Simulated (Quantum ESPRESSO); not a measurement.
# CrTe: which magnetic order is lowest

Aim: find out which collinear order of CrTe costs least.

Main program and level: Quantum ESPRESSO 7.5; PBE with U = 3.5 eV on Cr d (ortho-atomic projectors); plane waves with GBRV 1.5 PBE potentials, no spin-orbit coupling.

### 1. The structure

Symmetry: P6_3/mmc, No. 194, hexagonal system. The conventional cell has a = 3.981 Å, b = 3.981 Å, c = 6.211 Å, α = 90.00°, β = 90.00°, γ = 120.00°. Cr has 6 Te at 2.77 Å and 2 Cr at 3.11 Å nearest. Nearest to Te lie 6 Cr at 2.77 Å. Farther neighbours and most contacts between anions are not listed.

The cell comes from the Crystallography Open Database.

### 2. Start 1: ferro ++

The signs are those of the starting moments on the seeded atoms, the atoms that are given a moment.

Input file pw.in:

```
&CONTROL
  calculation = 'scf'
  prefix = 'pwscf'
  outdir = './tmp'
  pseudo_dir = './pseudo'
  disk_io = 'nowf'
/
&SYSTEM
  ibrav = 0
  celldm(1) = 8
  nat = 4
  ntyp = 2
  ecutwfc = 40
  ecutrho = 280
  nbnd = 31
  occupations = 'smearing'
  smearing = 'fd'
  degauss = 0.00367493
  nspin = 2
  starting_magnetization(1) = 0.2143
  starting_magnetization(2) = 0
/
&ELECTRONS
  conv_thr = 8d-09
  electron_maxstep = 150
  mixing_beta = 0.3
/
ATOMIC_SPECIES
Cr     51.9961 cr_pbe_v1.5.uspp.F.UPF
Te    127.6000 te_pbe_v1.uspp.F.UPF
CELL_PARAMETERS alat
   0.9403749627669    0.0000000000000    0.0000000000000
  -0.4701874813834    0.8143886068470    0.0000000000000
   0.0000000000000    0.0000000000000    1.4671361200063
ATOMIC_POSITIONS crystal
Cr      0.0000000000    0.0000000000    0.0000000000
Cr      0.0000000000    0.0000000000    0.5000000000
Te      0.3333333333    0.6666666667    0.2500000000
Te      0.6666666667    0.3333333333    0.7500000000
K_POINTS automatic
8 8 4 0 0 0
HUBBARD {ortho-atomic}
U Cr-3d 3.5000
```

Run with:

```console
$ OMP_NUM_THREADS=1 mpirun -n 4 pw.x -nk 4 -in pw.in > pw.out
```

Output:

```text
Program PWSCF v.7.5 starts

     Message from routine setup:
     using ibrav=0 with symmetry is DISCOURAGED, use correct ibrav instead

     K-points division:     npool     =       4
     Subspace diagonalization in iterative solution of the eigenvalue problem:

     G-vector sticks info
     --------------------
     sticks:   dense  smooth     PW     G-vecs:    dense   smooth      PW
     Sum        1099     637    187                45405    19643    3223

     Using Slab Decomposition

     bravais-lattice index     =            0
     lattice parameter (alat)  =       8.0000  a.u.
     unit-cell volume          =     575.2718 (a.u.)^3
     number of atoms/cell      =            4
     number of atomic types    =            2
     number of electrons       =        40.00
     number of Kohn-Sham states=           31
     kinetic-energy cutoff     =      40.0000  Ry
     charge density cutoff     =     280.0000  Ry
     scf convergence threshold =      8.0E-09
     mixing beta               =       0.3000
     number of iterations used =            8  plain     mixing
     Exchange-correlation= SLA  PW   PBE  PBE
                           (   1   4   3   4   0   0   0)
     Hubbard projectors: ortho-atomic
     Hubbard parameters of DFT+U (Dudarev formulation) in eV:
     U(Cr-3d) =  3.5000

     Internal variables: lda_plus_u =T, lda_plus_u_kind = 0

     Internal variables: orbital_resolved =F, hub_pot_fix =F, apply_U = F

     celldm(1)=   8.000000  celldm(2)=   0.000000  celldm(3)=   0.000000
     celldm(4)=   0.000000  celldm(5)=   0.000000  celldm(6)=   0.000000

     crystal axes: (cart. coord. in units of alat)
               a(1) = (   0.940375   0.000000   0.000000 )
               a(2) = (  -0.470187   0.814389   0.000000 )
               a(3) = (   0.000000   0.000000   1.467136 )

     reciprocal axes: (cart. coord. in units 2 pi/alat)
               b(1) = (  1.063406  0.613958 -0.000000 )
               b(2) = (  0.000000  1.227915  0.000000 )
               b(3) = (  0.000000 -0.000000  0.681600 )

     PseudoPot. # 1 for Cr read from file:
     cr_pbe_v1.5.uspp.F.UPF
     Pseudo is Ultrasoft + core correction, Zval = 14.0
     Generated by new atomic code, or converted to UPF format
     Using radial grid of  857 points,  6 beta functions with:
                l(1) =   0
                l(2) =   0
                l(3) =   1
                l(4) =   1
                l(5) =   2
                l(6) =   2
     Q(r) pseudized with  8 coefficients,  rinner =    0.950   0.950   0.950
                                                       0.950   0.950

     PseudoPot. # 2 for Te read from file:
     te_pbe_v1.uspp.F.UPF
     Pseudo is Ultrasoft + core correction, Zval =  6.0
     Generated by new atomic code, or converted to UPF format
     Using radial grid of  891 points,  5 beta functions with:
                l(1) =   0
                l(2) =   0
                l(3) =   1
                l(4) =   1
                l(5) =   2
     Q(r) pseudized with  6 coefficients,  rinner =    1.800   1.800   1.800
                                                       1.800   1.800

     atomic species   valence    mass     pseudopotential
     Cr               14.00    51.99610     Cr( 1.00)
     Te                6.00   127.60000     Te( 1.00)

     Starting magnetic structure
     atomic species   magnetization
     Cr              0.214
     Te              0.000

     24 Sym. Ops., with inversion, found (12 have fractional translation)

   Cartesian axes

     site n.     atom                  positions (alat units)
         1        Cr     tau(   1) = (   0.0000000   0.0000000   0.0000000  )
         2        Cr     tau(   2) = (   0.0000000   0.0000000   0.7335681  )
         3        Te     tau(   3) = (  -0.0000000   0.5429257   0.3667840  )
         4        Te     tau(   4) = (   0.4701875   0.2714629   1.1003521  )

     number of k points=    30  Fermi-Dirac smearing, width (Ry)=  0.0037
                       cart. coord. in units 2pi/alat
        k(    1) = (   0.0000000   0.0000000   0.0000000), wk =   0.0039062
        k(    2) = (   0.0000000   0.0000000   0.1704000), wk =   0.0078125
        k(    3) = (   0.0000000   0.0000000  -0.3408000), wk =   0.0039062
        k(    4) = (   0.0000000   0.1534894   0.0000000), wk =   0.0234375
        k(    5) = (   0.0000000   0.1534894   0.1704000), wk =   0.0468750
        [... 25 further k-points ...]

     Dense  grid:    45405 G-vectors     FFT dimensions: (  45,  45,  64)

     Smooth grid:    19643 G-vectors     FFT dimensions: (  32,  32,  48)

     Check: negative core charge=   -0.000002
     Generating pointlists ...
     new r_m :   0.2703 (alat units)  2.1622 (a.u.) for type    1
     new r_m :   0.2703 (alat units)  2.1622 (a.u.) for type    2

     Initial potential from superposition of free atoms

     starting charge      37.9995, renormalised to      40.0000

     negative rho (up, down):  1.819E-03 1.173E-03

     STARTING HUBBARD OCCUPATIONS:

     =================== HUBBARD OCCUPATIONS ===================
     ------------------------ ATOM    1 ------------------------
     Tr[ns(  1)] (up, down, total) =   3.40000  0.00000  3.40000
     Atomic magnetic moment for atom   1 =   3.40000
     [... lines left out ...]
     ------------------------ ATOM    2 ------------------------
     Tr[ns(  2)] (up, down, total) =   3.40000  0.00000  3.40000
     Atomic magnetic moment for atom   2 =   3.40000
     [... lines left out ...]
     Number of occupied Hubbard levels =    6.8000

     Atomic wfc used for Hubbard projectors are orthogonalized

     Starting wfcs are   28 randomized atomic wfcs +    3 random wfcs

     Self-consistent Calculation

     iteration #  1     ecut=    40.00 Ry     beta= 0.30
     Davidson diagonalization with overlap
     ethr =  1.00E-02,  avg # of iterations =  5.5

     =================== HUBBARD OCCUPATIONS ===================
     ------------------------ ATOM    1 ------------------------
     Tr[ns(  1)] (up, down, total) =   3.62279  0.29984  3.92263
     Atomic magnetic moment for atom   1 =   3.32294
     [... lines left out ...]
     ------------------------ ATOM    2 ------------------------
     Tr[ns(  2)] (up, down, total) =   3.62279  0.29984  3.92263
     Atomic magnetic moment for atom   2 =   3.32294
     [... lines left out ...]
     Number of occupied Hubbard levels =    7.8453

     negative rho (up, down):  1.334E-03 1.868E-03

     total energy              =    -403.24359241 Ry
     estimated scf accuracy    <       1.67091031 Ry

     total magnetization       =     6.99 Bohr mag/cell
     absolute magnetization    =     7.14 Bohr mag/cell

     iteration #  2     ecut=    40.00 Ry     beta= 0.30
     Davidson diagonalization with overlap
     ethr =  4.18E-03,  avg # of iterations =  2.5

     negative rho (up, down):  7.001E-04 2.216E-03

     total energy              =    -403.69484345 Ry
     estimated scf accuracy    <       0.32727335 Ry

     total magnetization       =     7.93 Bohr mag/cell
     absolute magnetization    =     8.56 Bohr mag/cell

     iteration #  3     ecut=    40.00 Ry     beta= 0.30
     Davidson diagonalization with overlap
     ethr =  8.18E-04,  avg # of iterations =  2.1

     negative rho (up, down):  0.000E+00 6.428E-03

     total energy              =    -403.75303413 Ry
     estimated scf accuracy    <       0.06126262 Ry

     total magnetization       =     7.96 Bohr mag/cell
     absolute magnetization    =     8.54 Bohr mag/cell

     [... further iterations left out ...]

     iteration # 10     ecut=    40.00 Ry     beta= 0.30
     Davidson diagonalization with overlap
     ethr =  1.27E-08,  avg # of iterations =  1.4

     negative rho (up, down):  0.000E+00 1.127E-02

     total energy              =    -403.77368551 Ry
     estimated scf accuracy    <       0.00000059 Ry

     total magnetization       =     8.00 Bohr mag/cell
     absolute magnetization    =     9.02 Bohr mag/cell

     iteration # 11     ecut=    40.00 Ry     beta= 0.30
     Davidson diagonalization with overlap
     ethr =  1.46E-09,  avg # of iterations =  2.3

     negative rho (up, down):  0.000E+00 1.127E-02

     total energy              =    -403.77368570 Ry
     estimated scf accuracy    <       0.00000003 Ry

     total magnetization       =     8.00 Bohr mag/cell
     absolute magnetization    =     9.02 Bohr mag/cell

     iteration # 12     ecut=    40.00 Ry     beta= 0.30
     Davidson diagonalization with overlap
     ethr =  8.68E-11,  avg # of iterations =  3.3

     negative rho (up, down):  0.000E+00 1.127E-02

     total energy              =    -403.77368571 Ry
     estimated scf accuracy    <       0.00000001 Ry

     total magnetization       =     8.00 Bohr mag/cell
     absolute magnetization    =     9.02 Bohr mag/cell

     iteration # 13     ecut=    40.00 Ry     beta= 0.30
     Davidson diagonalization with overlap
     ethr =  3.53E-11,  avg # of iterations =  2.2

     negative rho (up, down):  0.000E+00 1.127E-02

     Magnetic moment per site  (integrated on atomic sphere of radius R)
     atom   1 (R=0.270)  charge= 12.6423  magn=  3.8802
     atom   2 (R=0.270)  charge= 12.6423  magn=  3.8802
     atom   3 (R=0.270)  charge=  3.4558  magn= -0.1986
     atom   4 (R=0.270)  charge=  3.4558  magn= -0.1986

     End of self-consistent calculation

     =================== HUBBARD OCCUPATIONS ===================
     ------------------------ ATOM    1 ------------------------
     Tr[ns(  1)] (up, down, total) =   4.43429  0.23855  4.67285
     Atomic magnetic moment for atom   1 =   4.19574
     [... lines left out ...]
     ------------------------ ATOM    2 ------------------------
     Tr[ns(  2)] (up, down, total) =   4.43429  0.23855  4.67285
     Atomic magnetic moment for atom   2 =   4.19574
     [... lines left out ...]
     Number of occupied Hubbard levels =    9.3457

     [... lines left out ...]
     the Fermi energy is    11.0606 ev

!    total energy              =    -403.77368572 Ry
     estimated scf accuracy    <          6.6E-10 Ry
     smearing contrib. (-TS)   =      -0.00075322 Ry
     internal energy E=F+TS    =    -403.77293250 Ry

     The total energy is F=E-TS. E is the sum of the following terms:
     one-electron contribution =    -221.26915568 Ry
     hartree contribution      =     126.89578390 Ry
     xc contribution           =     -74.71958473 Ry
     ewald contribution        =    -234.85746225 Ry
     Hubbard energy            =       0.17748626 Ry

     total magnetization       =     8.00 Bohr mag/cell
     absolute magnetization    =     9.02 Bohr mag/cell

     convergence has been achieved in  13 iterations

=------------------------------------------------------------------------------=
   JOB DONE.
=------------------------------------------------------------------------------=
```

The job ended after 21 s (4 MPI ranks of Intel Xeon Platinum 8488C (Sapphire Rapids), shared host; peak memory 0.56 GiB).

Spin moment in the atom's sphere by atom:

```tsv
atom	spin moment in the atom's sphere (μB)
Cr1	3.88
Cr2	3.88
Te3	-0.20
Te4	-0.20
```

Read from the output:

```yaml
smearing_term_ts: 0.01025 eV
magnetization: 8 μB
absolute_magnetization: 9.021 μB
final_state: ferromagnetic
```

(Part 1 of 3 ends here.)

[Logs and program files are shortened in this print: banners, set-up blocks, solver, clock and traceback lines can be left out without a mark of their own.]

[Logs are printed without paths, hosts, clocks, repeated set-up lines and the standing remarks that a program may print on its own settings, such as how far it seeks lower states.]

[Hosts, paths, dates, database ids (printed as entryN), source tags and the programs' standing remarks are cut or masked in the printed files.]

[Where a cell is said to come from a database of computed structures, the database is the Materials Project.]
